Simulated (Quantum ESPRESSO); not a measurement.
## GaN (F-43m): zone-centre phonons

The structure is cubic, space group F-43m (No. 216). Conventional cell: a = 4.453 Å, b = 4.453 Å, c = 4.453 Å, α = 90.00°, β = 90.00°, γ = 90.00°. Nearest to Ga lie 4 N at 1.93 Å. Nearest to N lie 4 Ga at 1.93 Å. Farther neighbours and most contacts between anions are not listed.

```xyz
2
Lattice="-2.2264 0.0000 2.2264 0.0000 2.2264 2.2264 -2.2264 2.2264 0.0000" Properties=species:S:1:pos:R:3 pbc="T T T"
Ga    0.0000    0.0000    0.0000
N    -3.3396    3.3396    3.3396
```

| Item | Value |
| --- | --- |
| method | DFT LDA, scalar-relativistic, plane waves, PseudoDojo norm-conserving pseudopotentials |
| program | Quantum ESPRESSO 7.5 |
| settings of one run | cutoff 92 Ry, 12×12×12 k-mesh, fixed occupations, response threshold 1.00e-18, field response on, q point (0, 0, 0) |
| notes | These are harmonic frequencies at zero temperature: anharmonic shifts and linewidths and thermal expansion are left out. The structure comes from a database and need not be the phase that is stable at ambient conditions. |
| space group after relaxation | F-43m |
| volume per atom | 11.0 Å³ |
| gap on the k-mesh | 2.01 eV |
| highest optical zone-centre mode (no LO-TO term) | 553.9 cm⁻¹ |
| highest mode moved by the LO-TO term | 734.1 cm⁻¹ |
| mean high-frequency dielectric constant | 5.76 |
| largest Born charge in size (third of the trace) | 2.65 e |
| mean static dielectric constant | 10.1 |
| imaginary optical modes at the zone centre (no q mesh in this session) | none |

At the LDA level the optical modes of GaN (F-43m) at the zone centre (no LO-TO term) lie at 554 cm⁻¹. Along the directions run, the highest mode that the macroscopic field moves lies at 734 cm⁻¹.

Wall times in the study that this comes from, which may hold more runs than are used here (LDA, GaN, 2 atoms), on shared hosts:

| program | run | k-mesh | cutoff | hardware | runs | wall time |
| --- | --- | --- | --- | --- | --- | --- |
| Quantum ESPRESSO's pw.x | SCF | 8×8×8 | 92 Ry | 4 MPI ranks of Arm Neoverse V1 | 1 | 4.3 s |
| Quantum ESPRESSO's pw.x | cell relaxation | 10×10×10 | 110 Ry | 4 MPI ranks of Arm Neoverse V1 | 1 | 44 s |
| Quantum ESPRESSO's pw.x | SCF | 12×12×12 | 92 Ry | 4 MPI ranks of Arm Neoverse V1 | 1 | 15 s |
| Quantum ESPRESSO's ph.x | phonons by linear response | 12×12×12 | 92 Ry | 4 MPI ranks of Arm Neoverse V1 | 1 | 4.2 min |
| Quantum ESPRESSO's dynmat.x | zone-centre modes, IR and Raman | 12×12×12 | 92 Ry | 1 thread of Arm Neoverse V1 | 2 | 0.45 to 0.46 s each |

Each time is that of one step. Some steps read the files of earlier runs, which need not all be listed here.

[Host names and launcher messages were left out of these logs when they were recorded.]

[Logs are printed without paths, hosts, clocks, repeated set-up lines and the standing remarks that a program may print on its own settings, such as how far it seeks lower states.]

[Hosts, paths, dates, database ids (printed as entryN), source tags and the programs' standing remarks are cut or masked in the printed files.]
